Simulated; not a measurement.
# SnSb (F-43m): phonons and vibrational spectra

Aim: the vibrations of SnSb (F-43m), their spectra, and whether the structure is stable.

Program: an electronic-structure code. Level of theory: DFT PBEsol, scalar-relativistic, plane waves, PAW; PAW set soft_1. Results are calculated unless marked as measured.

## Step 1: Starting point

The structure is cubic, space group F-43m (No. 216). The conventional cell has a = 6.918 Å, b = 6.918 Å, c = 6.918 Å, α = 90.00°, β = 90.00°, γ = 90.00°. Nearest to Sn lie 4 Sb at 3.00 Å. Nearest to Sb lie 4 Sn at 3.00 Å. Farther neighbours are not listed.

## Step 2: Bringing the structure to rest

Harmonic phonons are second derivatives at a point where the forces vanish, and they are wanted at zero stress, so atoms and cell are relaxed first.

Input file input.yaml:

```yaml
crystal:
  lattice:
    - [0.0, 3.459226, 3.459226]
    - [3.459226, 0.0, 3.459226]
    - [3.459226, 3.459226, 0.0]
  atoms:
    - { symbol: Sn, position: [0.0, 0.0, 0.0] }
    - { symbol: Sb, position: [0.75, 0.75, 0.75] }
kpoints:
  mp_grid: { grid: [10, 10, 10] }
hamiltonian:
  xc: pbesol
  pseudopotentials: { kind: paw, paw: { folder: soft_1 }, xc_functional: pbe }
scf:
  occupations: { method: gaussian, width: 0.1 }
output:
  forces: true
  stress: true
  eigenvalues: true
  write_density: true
  write_potential: true
  elf: true
  volumetric_format: npy
relax:
  adjacent_minimum: "off"
  f_tol: 0.005
  max_steps: 80
  cell: { stress_tol: 0.05 }
```

The run is started by

```bash
$ dft run input.yaml --threads 4 --pin off --max-ram 10240MiB --backend cpu --events-out ev --progress --plain --runs-dir out
```

Numbers of over 12 decimals in the logs are rounded to 6 here.

The log of the run:

```text
Engine: dft, aarch64-unknown-linux-gnu
Pseudopotentials: kind: paw
Pseudopotential: Sn, paw, valence charge 14, recommended cutoff 420 eV (normal), soft_1/Sn.paw
Pseudopotential: Sb, paw, valence charge 15, recommended cutoff 420 eV (normal), soft_1/Sb.paw
Functional definition: PBEsol
  exchange = pbesol_x
  correlation = pbesol_c
Crystal: 2 atoms, lattice volume = 82.788 Å³
Basis set: ecut = 420 eV, 1639 PW (Γ), exchange–correlation on 72×72×72 points (8 copies of the dense FFT grid, shifted against one another)
Bands: 19, of which v1, the nominal top of the filled ones, is band 15 counted from 1 (14 counted from 0)
Symmetry: 24 space group operations
Space group: F-43m (ITA 216), of the structure as read, at distance tolerance 4.4e-5 Å
k-points: 47 of 1000 (time reversal used)
Non-local potential: Sn, projectors of the file, l = 0: 2, l = 1: 2, l = 2: 2, l = 3: 1
Non-local potential: Sb, projectors of the file, l = 0: 2, l = 1: 2, l = 2: 2, l = 3: 1
PAW form: soft (Blöchl's): semilocal exchange-correlation on the pseudo side does not see the compensation charge
PAW frozen core: Sn, regenerated for the run's functional, and the local potential with it (the file was generated under x = pbe(κ = 0.804, μ = 0.219515), c = pbe(β = 0.066725))
PAW frozen core: Sb, regenerated for the run's functional, and the local potential with it (the file was generated under x = pbe(κ = 0.804, μ = 0.219515), c = pbe(β = 0.066725))
PAW one-centre angular grid: Sn, 590 points (default); XC on 64 Gauss nodes
PAW one-centre angular grid: Sb, 590 points (default); XC on 64 Gauss nodes
Initial density: superposition of atomic densities (chi_scale 0.1, normalization cell, long waves kept (reshape's long-wave potential 0.00 eV rms))
Initial wavefunctions: pseudopotential atomic-orbital guess
Functional: x = pbesol(κ = 0.804, μ = 0.123457), c = pbesol(β = 0.046)
SCF iter   1: F=—  HF=-12357.528616 eV  |F-HF|=—  |Δ(HF+E_count)|=         —  Δρ=1.45e-2  dr2=2.11e-1  ethr=3.10e-3  ⟨swp⟩=6.1  Hψ=4755  notcnv=0
preconditioner: auto → LDOS  [metal: Δε(μ)=0.025 eV  Ē_g=8.045 eV  σ=0.100 eV  W_gap=0.14  n_scr=14 (ndim 8)  ℏωp=12.2 eV  f_vac=0.078  D(μ)=1.69/eV (n_scr^D=14)  β→1.0]
SCF iter   2: F=—  HF=-12357.482525 eV  |F-HF|=—  |Δ(HF+E_count)|=   4.61e-2  Δρ=3.71e-3  dr2=1.54e-2  ethr=7.29e-4  ⟨swp⟩=3.0  Hψ=2143  notcnv=0  defer=3
SCF iter   3: F=—  HF=-12357.481541 eV  |F-HF|=—  |Δ(HF+E_count)|=   9.84e-4  Δρ=1.98e-3  dr2=2.60e-3  ethr=5.30e-5  ⟨swp⟩=2.0  Hψ=1764  notcnv=0  defer=3
SCF iter   4: F=—  HF=-12357.480496 eV  |F-HF|=—  |Δ(HF+E_count)|=   1.05e-3  Δρ=4.93e-4  dr2=4.53e-4  ethr=8.98e-6  ⟨swp⟩=2.0  Hψ=1579  notcnv=0  defer=3
SCF iter   5: F=—  HF=-12357.480491 eV  |F-HF|=—  |Δ(HF+E_count)|=   5.30e-6  Δρ=1.35e-4  dr2=2.68e-5  ethr=1.56e-6  ⟨swp⟩=3.0  Hψ=1605  notcnv=0  defer=3
SCF iter   6: F=—  HF=-12357.480498 eV  |F-HF|=—  |Δ(HF+E_count)|=   7.11e-6  Δρ=4.91e-5  dr2=2.37e-6  ethr=9.23e-8  ⟨swp⟩=2.0  Hψ=1584  notcnv=0  defer=3
SCF iter   7: F=-12357.480497 eV  HF=-12357.480497 eV  |F-HF|=1.48e-8  |Δ(HF+E_count)|=   9.34e-7  Δρ=6.43e-6  dr2=5.45e-8  ethr=3.45e-10  ⟨swp⟩=10.2  Hψ=7550  notcnv=0
SCF 1 converged in 7 iterations: F = -12357.480497 eV  dr2 = 5.45e-8
  greatest PAW one-centre occupation: 0.996 electrons in one spin orbital (limit 2), on the Sb atom at site 1 (counted from 0), in its partial waves of l = 2
relax step   1: F+E_penalty+E_count = -12357.48049686 eV  Δ(F+E_penalty+E_count) = +0.000e0 eV  max|allowed force component| = 4.626e-16 eV/Å  Δτ_max = 0.0000 Å  P = -1.727 GPa  Ω = 82.788 Å³  (7 SCF iters, dr2 threshold 1.00e-7 eV, accepted)
Crystal: 2 atoms, lattice volume = 77.487 Å³
Basis set: ecut = 420 eV, 1459 PW (Γ), exchange–correlation on 72×72×72 points (8 copies of the dense FFT grid, shifted against one another)
Initial density: handed on by an earlier stage of this run
Initial wavefunctions: those handed on with the density
iter 1 solved again at ethr=3.38e-6 eV; its pass at ethr=3.10e-3 eV (dr2=9.82e-4 eV) is discarded
SCF iter   1: F=—  HF=-12357.507540 eV  |F-HF|=—  |Δ(HF+E_count)|=         —  Δρ=1.04e-3  dr2=1.04e-3  ethr=3.38e-6  ⟨swp⟩=2.6  Hψ=6460  notcnv=0
preconditioner: auto → LDOS  [metal: Δε(μ)=0.033 eV  Ē_g=8.228 eV  σ=0.100 eV  W_gap=0.18  n_scr=14 (ndim 8)  ℏωp=12.7 eV  f_vac=0.112  D(μ)=2.60/eV (n_scr^D=14)  β→1.0]
SCF iter   2: F=—  HF=-12357.507504 eV  |F-HF|=—  |Δ(HF+E_count)|=   3.67e-5  Δρ=2.98e-4  dr2=1.36e-4  ethr=3.38e-6  ⟨swp⟩=2.0  Hψ=1421  notcnv=0
SCF iter   3: F=—  HF=-12357.507484 eV  |F-HF|=—  |Δ(HF+E_count)|=   1.96e-5  Δρ=1.80e-4  dr2=2.16e-5  ethr=4.68e-7  ⟨swp⟩=2.6  Hψ=1519  notcnv=0
SCF iter   4: F=—  HF=-12357.507478 eV  |F-HF|=—  |Δ(HF+E_count)|=   6.19e-6  Δρ=5.08e-5  dr2=4.17e-6  ethr=7.46e-8  ⟨swp⟩=2.0  Hψ=1582  notcnv=0
SCF iter   5: F=-12357.507477 eV  HF=-12357.507477 eV  |F-HF|=3.76e-8  |Δ(HF+E_count)|=   9.63e-7  Δρ=1.02e-5  dr2=1.55e-7  ethr=6.90e-10  ⟨swp⟩=9.4  Hψ=7450  notcnv=0
SCF 2 converged in 5 iterations: F = -12357.507477 eV  dr2 = 1.55e-7
relax step   2: F+E_penalty+E_count = -12357.50747705 eV  Δ(F+E_penalty+E_count) = -2.698e-2 eV  max|allowed force component| = 3.516e-16 eV/Å  Δτ_max = 0.0000 Å  P = +0.203 GPa  Ω = 77.487 Å³  energy of the carried Pulay correction = +2.683e-4 eV  (5 SCF iters, dr2 threshold 2.00e-7 eV, accepted)
Crystal: 2 atoms, lattice volume = 78.011 Å³
Basis set: ecut = 420 eV, 1471 PW (Γ), exchange–correlation on 72×72×72 points (8 copies of the dense FFT grid, shifted against one another)
iter 1 solved again at ethr=1.02e-7 eV; its pass at ethr=3.10e-3 eV (dr2=2.96e-5 eV) is discarded
SCF iter   1: F=—  HF=-12357.507758 eV  |F-HF|=—  |Δ(HF+E_count)|=         —  Δρ=1.13e-4  dr2=1.04e-5  ethr=1.02e-7  ⟨swp⟩=3.0  Hψ=5699  notcnv=0
preconditioner: auto → LDOS  [metal: Δε(μ)=0.018 eV  Ē_g=8.198 eV  σ=0.100 eV  W_gap=0.10  n_scr=14 (ndim 8)  ℏωp=12.6 eV  f_vac=0.120  D(μ)=2.55/eV (n_scr^D=14)  β→1.0]
SCF iter   2: F=—  HF=-12357.507758 eV  |F-HF|=—  |Δ(HF+E_count)|=   1.47e-8  Δρ=3.38e-5  dr2=1.18e-6  ethr=3.59e-8  ⟨swp⟩=2.7  Hψ=1582  notcnv=0
SCF iter   3: F=—  HF=-12357.507757 eV  |F-HF|=—  |Δ(HF+E_count)|=   2.13e-7  Δρ=1.93e-5  dr2=2.48e-7  ethr=4.08e-9  ⟨swp⟩=2.0  Hψ=1584  notcnv=0
SCF iter   4: F=-12357.507757 eV  HF=-12357.507757 eV  |F-HF|=2.29e-8  |Δ(HF+E_count)|=   1.09e-7  Δρ=4.15e-6  dr2=3.52e-8  ethr=3.54e-10  ⟨swp⟩=10.8  Hψ=7221  notcnv=0
SCF 3 converged in 4 iterations: F = -12357.507757 eV  dr2 = 3.52e-8
relax step   3: F+E_penalty+E_count = -12357.50775737 eV  Δ(F+E_penalty+E_count) = -2.803e-4 eV  max|allowed force component| = 3.701e-16 eV/Å  Δτ_max = 0.0000 Å  P = -0.014 GPa  Ω = 78.011 Å³  energy of the carried Pulay correction = +2.410e-4 eV  (4 SCF iters, dr2 threshold 1.03e-7 eV, accepted)
Initial wavefunctions: pseudopotential atomic-orbital guess (no wavefunctions were taken with the density)
iter 1 solved again at ethr=2.40e-7 eV; its pass at ethr=3.10e-3 eV (dr2=6.95e-5 eV) is discarded
SCF iter   1: F=—  HF=-12357.507525 eV  |F-HF|=—  |Δ(HF+E_count)|=         —  Δρ=3.05e-5  dr2=1.58e-7  ethr=2.40e-7  ⟨swp⟩=3.0  Hψ=7309  notcnv=0
SCF iter   2: F=—  HF=-12357.507528 eV  |F-HF|=—  |Δ(HF+E_count)|=   2.34e-6  Δρ=7.70e-6  dr2=4.42e-8  ethr=5.45e-10  ⟨swp⟩=2.0  Hψ=1586  notcnv=0
SCF iter   3: F=—  HF=-12357.507528 eV  |F-HF|=—  |Δ(HF+E_count)|=   2.64e-8  Δρ=2.65e-6  dr2=4.82e-9  ethr=1.52e-10  ⟨swp⟩=2.0  Hψ=1584  notcnv=0
SCF iter   4: F=—  HF=-12357.507528 eV  |F-HF|=—  |Δ(HF+E_count)|=   1.56e-9  Δρ=6.62e-7  dr2=8.57e-10  ethr=1.66e-11  ⟨swp⟩=2.0  Hψ=1438  notcnv=0
SCF iter   5: F=—  HF=-12357.507528 eV  |F-HF|=—  |Δ(HF+E_count)|=  7.09e-11  Δρ=2.68e-7  dr2=4.41e-11  ethr=2.95e-12  ⟨swp⟩=3.0  Hψ=1606  notcnv=0
SCF iter   6: F=-12357.507528 eV  HF=-12357.507528 eV  |F-HF|=1.82e-12  |Δ(HF+E_count)|=  1.82e-11  Δρ=3.82e-8  dr2=1.31e-12  ethr=1.00e-12  ⟨swp⟩=6.0  Hψ=3943  notcnv=0
SCF 4 converged in 6 iterations: F = -12357.507528 eV  dr2 = 1.31e-12
relax step   4: F+E_penalty+E_count = -12357.50752777 eV  Δ(F+E_penalty+E_count) = +2.296e-4 eV  max|allowed force component| = 4.256e-16 eV/Å  Δτ_max = 0.0000 Å  P = -0.015 GPa  Ω = 78.011 Å³  stress off target by 1.47e-2 GPa  SCF on the basis re-selected at this cell (its energy is not comparable with the rows above)  (6 SCF iters)
basis re-selected at this cell: Δ(F+E_penalty+E_count) = +2.296e-4 eV, ΔP = -0.001 GPa vs the last step (what re-selecting the basis moved, of the pressure what is left beyond the Pulay correction that the steps carried, after the strain that the cell walked since its last selection, with what the two solves' SCF thresholds leave and, on support functions, any second-order correction that the steps lacked; it is no m [...]
SCF converged after 6 iterations
Free energy (F): -12357.507528 eV
Harris-Foulkes:  -12357.507528 eV  (|F-HF|=1.82e-12)
Internal energy: -12357.494791 eV  (E = F + TS)
E sigma→0 (E₀):  -12357.501159 eV
Entropy (-TS):   -0.012737 eV (-6.369 meV/atom)
Fermi energy:    6.824960 eV
--- Per-component energies (eV) ---
  E_band       = -356.466694
  E_kinetic    = 330.312993
  E_local      = -3295.635491  (includes V_loc(G=0)·N_el)
  E_nonlocal   = 538.653044
  E_hartree    = 1460.478204
  E_xc         = -221.896590
  E_vxc        = -169.775935  (∫ρ·V_xc dr)
  E_paw        = -8763.581200  (= ΣΔE_a)
  E_vpaw       = -680.978177  (= ΣTr[D̂ρ^β])
  E_aug_tail   = 0.000433  (compensation charges beyond the density's cutoff)
  E_ewald      = -2406.442878
  E_core_change = 0.616695  (= ΣΔE_core)
  E_smearing   = -0.012737  (= −TS)
  E_closure    = 0.000000  (closes the sum)
  Σ components = -12357.507528   (vs F -12357.507528, Δ=0.00e0)
--- Forces (eV/Å), atoms counted from 1 ---
  atom   1  Sn     0.00000000    -0.00000000    -0.00000000
  atom   2  Sb    -0.00000000     0.00000000     0.00000000
  max |Σ_I F_I| component: 5.55e-17 eV/Å
--- Stress (GPa, compression-positive) ---
       -0.014714      -0.000000      -0.000000
       -0.000000      -0.014714       0.000000
       -0.000000       0.000000      -0.014714
  P = ⅓ Tr σ = -0.0147 GPa (-0.147 kbar)
--- Band table (eV; the first three rows and the last of 47) ---
  k-point 0: bands = [... 11 lower, 3.3646, 5.5076, 5.5076, 5.5076, 7.9679, 7.9679, 7.9679, 10.8549]
  k-point 1: bands = [... 11 lower, 2.8463, 5.3838, 5.3838, 5.6661, 8.1442, 8.1442, 8.1649, 11.2831]
  k-point 2: bands = [... 11 lower, 1.8407, 5.1203, 5.1203, 5.6658, 8.5142, 8.5142, 8.9165, 12.0753]
  k-point 46: bands = [... 11 lower, -0.9586, 3.2256, 3.2877, 8.0151, 8.3673, 10.0352, 10.3559, 13.5149]
--- Relaxed structure (3 steps of the walk, 3 accepted, 1 SCFs on fresh bases) ---
  F+E_penalty+E_count = -12357.50752777 eV   max|allowed force component| = 4.256e-16 eV/Å   (the final SCF, on the basis selected at the relaxed cell)
  cell:  # Å, volume = 78.0111 Å³
    - [0, 3.391372, 3.391372]
    - [3.391372, 0, 3.391372]
    - [3.391372, 3.391372, 0]
  atoms:
    - { symbol: Sn, position: [0, 0, 0] }
    - { symbol: Sb, position: [0.75, 0.75, 0.75] }
```

It took 11 s on 4 threads of Arm Neoverse V1, shared host; peak memory 0.46 GiB; 41 s of CPU time.

The steps of the relaxation:

| step | energy less that of the first step (eV) | largest force component (eV/Å) | pressure (GPa) | volume (Å³) |
| --- | --- | --- | --- | --- |
| 1 | 0.0000 | 0.0000 | -1.73 | 82.79 |
| 2 | -0.0270 | 0.0000 | 0.20 | 77.49 |
| 3 | -0.0273 | 0.0000 | -0.01 | 78.01 |
| 4* | -0.0270 | 0.0000 | -0.01 | 78.01 |

Relaxation steps marked * repeat the geometry before them on a plane-wave basis chosen anew for their cell, so energy and pressure can jump there.

The run keeps the 24 symmetry operations that it works with, so distortions that break them were not tested.

| conventional cell, symmetrised | before | after | change |
| --- | --- | --- | --- |
| a (Å) | 6.918 | 6.783 | -2.0 % |
| b (Å) | 6.918 | 6.783 | -2.0 % |
| c (Å) | 6.918 | 6.783 | -2.0 % |
| volume (Å³/atom) | 41.39 | 39.01 | -5.8 % |

The relaxed structure:

```
Sn Sb
1.0
     0.00000    3.39137    3.39137
     3.39137    0.00000    3.39137
     3.39137    3.39137    0.00000
Sn Sb
1 1
Direct
  0.00000 0.00000 0.00000
  0.75000 0.75000 0.75000
```

Numbers from this step:

```yaml
pressure: -0.01471 GPa
volume_per_atom: 39.01 Å³
gap_on_the_k_mesh: 0 eV
```

ELF in the ac plane of a cell with a along [110], b along [-110] and c along [001] of the cube at fractional y = 0.000, with atoms of Sn and Sb within 0.2 Å of it. It is the smooth field of the valence electrons, not physical close to the nuclei.

Ten even steps from '0' (0.00) to '9' (0.59), each cell a mean:
```
014554334554100356433346530
245542112455423555311135553
555531001355555554100014555
555310000135555542000002455
432100000012343321000001234
111000000001111100000000011
000000000000000000000000000
000000110000000000011000000
000012332100000001223221000
000245665420000013567653100
002578888752000136888886310
014787667874100268766678620
126875335785211478632368741
247862003687423587410157853
568962003698655798410148965
568985225898655799632369975
456997667996544589866789854
125799889975201468988898631
004677777764000256777776520
```
Columns run along a (9.6 Å), rows up along c (6.8 Å), edges of the conventional cell, whose origin can differ from the input's. Atoms in or near the plane, at fractional coordinates: Sn at (0.50, 0.00), Sn at (0.00, 0.00), Sb at (0.75, 0.25), Sb at (0.25, 0.25).

Electrostatic potential energy in the ac plane of a cell with a along [110], b along [-110] and c along [001] of the cube at fractional y = 0.000, with atoms of Sn and Sb within 0.2 Å of it. With pseudopotentials it is smooth inside the atoms' cores, unlike the true potential.

Ten even steps from '_' (-33 eV) to '@' (11 eV), each cell a mean:
```
@@++--##@@@@@@@@@@@@##--++@@%%::++%%@@@@@@@@@@%%++--%%
--::++%%@@@@@@@@@@@@%%++::--::--##@@@@@@@@@@@@@@##--::
==**%%@@@@@@@@@@@@@@@@%%**==++##%%@@@@@@@@@@@@@@%%##++
%%%%@@@@@@@@@@@@@@@@@@@@%%%%%%@@@@@@@@@@@@@@@@@@@@@@%%
@@@@@@@@@@@@@@@@@@@@@@@@@@@@@@@@@@@@@@@@@@@@@@@@@@@@@@
@@@@@@@@@@@@@@@@@@@@@@@@@@@@@@@@@@@@@@@@@@@@@@@@@@@@@@
@@@@@@@@@@@@@@@@@@@@@@@@@@@@@@@@@@@@@@@@@@@@@@@@@@@@@@
@@@@@@@@@@@@@@@@@@@@@@@@@@@@@@@@@@@@@@@@@@@@@@@@@@@@@@
@@@@@@@@@@@@@@@@@@@@@@@@@@@@@@@@@@@@@@@@@@@@@@@@@@@@@@
@@@@@@@@@@@@@@@@@@@@@@@@@@@@@@@@@@@@@@@@@@@@@@@@@@@@@@
@@@@@@@@@@%%%%%%%%@@@@@@@@@@@@@@@@@@%%%%%%%%@@@@@@@@@@
@@@@@@@@%%++----++%%@@@@@@@@@@@@@@%%##==--==##%%@@@@@@
@@@@@@%%++..____..++%%@@@@@@@@@@@@##--______--##@@@@@@
@@@@@@%%--________--%%@@@@@@@@@@%%**..______..**%%@@@@
@@@@@@%%--________--%%@@@@@@@@@@%%**..______..**%%@@@@
##%%%%%%++..____..++%%%%%%####%%%%##--______--##%%%%##
::==##%%##++----++##%%##==::--++%%%%##==--==##%%%%++--
**--==##%%%%%%%%%%%%##==--**++::**%%%%%%%%%%%%%%**::++
@@**::##@@@@@@@@@@@@##::##@@@@--++%%@@@@@@@@@@%%==--@@
```
Columns run along a (9.6 Å; values clipped at the 3rd and 97th percentile), rows up along c (6.8 Å), edges of the conventional cell, whose origin can differ from the input's. Atoms in or near the plane, at fractional coordinates: Sn at (0.50, 0.00), Sn at (0.00, 0.00), Sb at (0.75, 0.25), Sb at (0.25, 0.25).

Valence density in the ac plane of a cell with a along [110], b along [-110] and c along [001] of the cube at fractional y = 0.000, with atoms of Sn and Sb within 0.2 Å of it. It is the smooth field of the valence electrons, not physical close to the nuclei.

Ten steps, logarithmic in the rise over the least value, from '0' (0 e/Å³) to '9' (13 e/Å³), each cell a mean:
```
974210000125898631000001368
753100000013576421000001246
321100000012233210000000123
111000000001111100000000011
000000000000000000000000000
000000000000000000000000000
000000000000000000000000000
000000000000000000000000000
000000000000000000000000000
000000110000000000011100000
000011221100000001122210000
000123443210000001234321000
000135775310000012478742100
001247997421000113699863110
111247997421111123699863211
222236775322222223478743222
543223443223454322344432234
874222222224787532222222357
985211111125899732111112379
```
Columns run along a (9.6 Å), rows up along c (6.8 Å), edges of the conventional cell, whose origin can differ from the input's. Atoms in or near the plane, at fractional coordinates: Sn at (0.50, 0.00), Sn at (0.00, 0.00), Sb at (0.75, 0.25), Sb at (0.25, 0.25).

In this step the volume went from 41.39 to 39.01 Å³/atom.

## Step 3: Tight relaxation

Phonons need a cell at rest on their own settings, so the relaxation is repeated with tight tolerances on forces and stress, using the mesh and the filling of the phonon run that follows.

Input file input.yaml:

```yaml
crystal:
  lattice:
    - [0.0, 3.3913720922, 3.3913720922]
    - [3.3913720922, 0.0, 3.3913720922]
    - [3.3913720922, 3.3913720922, 0.0]
  atoms:
    - { symbol: Sn, position: [0.0, 0.0, 0.0] }
    - { symbol: Sb, position: [0.75, 0.75, 0.75] }
kpoints:
  mp_grid: { grid: [12, 12, 12] }
hamiltonian:
  xc: pbesol
  pseudopotentials: { kind: paw, paw: { folder: soft_1 }, xc_functional: pbe }
scf:
  occupations: { method: methfessel_paxton, width: 0.2 }
output:
  forces: true
  stress: true
  eigenvalues: true
relax:
  adjacent_minimum: "off"
  f_tol: 0.001
  max_steps: 60
  cell: { stress_tol: 0.01 }
```

The log of the run:

```text
[...]
Crystal: 2 atoms, lattice volume = 78.011 Å³
Basis set: ecut = 420 eV, 1471 PW (Γ), exchange–correlation on 72×72×72 points (8 copies of the dense FFT grid, shifted against one another)
Bands: 19, of which v1, the nominal top of the filled ones, is band 15 counted from 1 (14 counted from 0)
Symmetry: 24 space group operations
[...]
k-points: 72 of 1728 (time reversal used)
[...]
k-point 71: bands = [... 11 lower, -0.9224, 3.2214, 3.2889, 8.3237, 8.8681, 9.5912, 10.1167, 13.5929]
--- Relaxed structure (3 steps of the walk, 3 accepted, 1 SCFs on fresh bases) ---
[...]
cell:  # Å, volume = 77.6341 Å³
    - [0, 3.385900, 3.385900]
    - [3.385900, 0, 3.385900]
    - [3.385900, 3.385900, 0]
  atoms:
    - { symbol: Sn, position: [0, 0, 0] }
    - { symbol: Sb, position: [0.750000, 0.750000, 0.750000] }
[key lines of the parts left out:]
SCF converged after 6 iterations
Free energy (F): -12357.504799 eV
Fermi energy:    6.936993 eV
P = ⅓ Tr σ = -0.0003 GPa (-0.003 kbar)
```

It took 14 s on 4 threads; peak memory 0.48 GiB.

The steps of the relaxation:

| step | energy less that of the first step (eV) | largest force component (eV/Å) | pressure (GPa) | volume (Å³) |
| --- | --- | --- | --- | --- |
| 1 | 0.0000 | 0.0000 | -0.16 | 78.01 |
| 2 | -0.0002 | 0.0000 | 0.03 | 77.56 |
| 3 | -0.0002 | 0.0000 | 0.00 | 77.63 |
| 4* | -0.0002 | 0.0000 | 0.00 | 77.63 |

Relaxation steps marked * repeat the geometry before them on a plane-wave basis chosen anew for their cell, so energy and pressure can jump there.

Forces are held to the 24 operations that the run works with; a distortion that breaks them can't arise in this run.

| conventional cell, symmetrised | before | after | change |
| --- | --- | --- | --- |
| a (Å) | 6.783 | 6.772 | -0.2 % |
| b (Å) | 6.783 | 6.772 | -0.2 % |
| c (Å) | 6.783 | 6.772 | -0.2 % |
| volume (Å³/atom) | 39.01 | 38.82 | -0.5 % |

The relaxed structure:

```
Sn Sb
1.0
     0.00000    3.38590    3.38590
     3.38590    0.00000    3.38590
     3.38590    3.38590    0.00000
Sn Sb
1 1
Direct
  0.00000 0.00000 0.00000
  0.75000 0.75000 0.75000
```

This step gave:

| Quantity | Value |
| --- | --- |
| pressure | -3.10e-4 GPa |
| volume per atom | 38.82 Å³ |

The forces vanish by symmetry and the pressure is 0.000 GPa, within the tolerances set. The cell now holds 38.82 Å³/atom.

[end of part 1 of 2]

[Logs are printed without paths, hosts, clocks, repeated set-up lines and the standing remarks that a program may print on its own settings, such as how far it seeks lower states.]

[Hosts, paths, dates, database ids (printed as entryN), source tags and the programs' standing remarks are cut or masked in the printed files.]
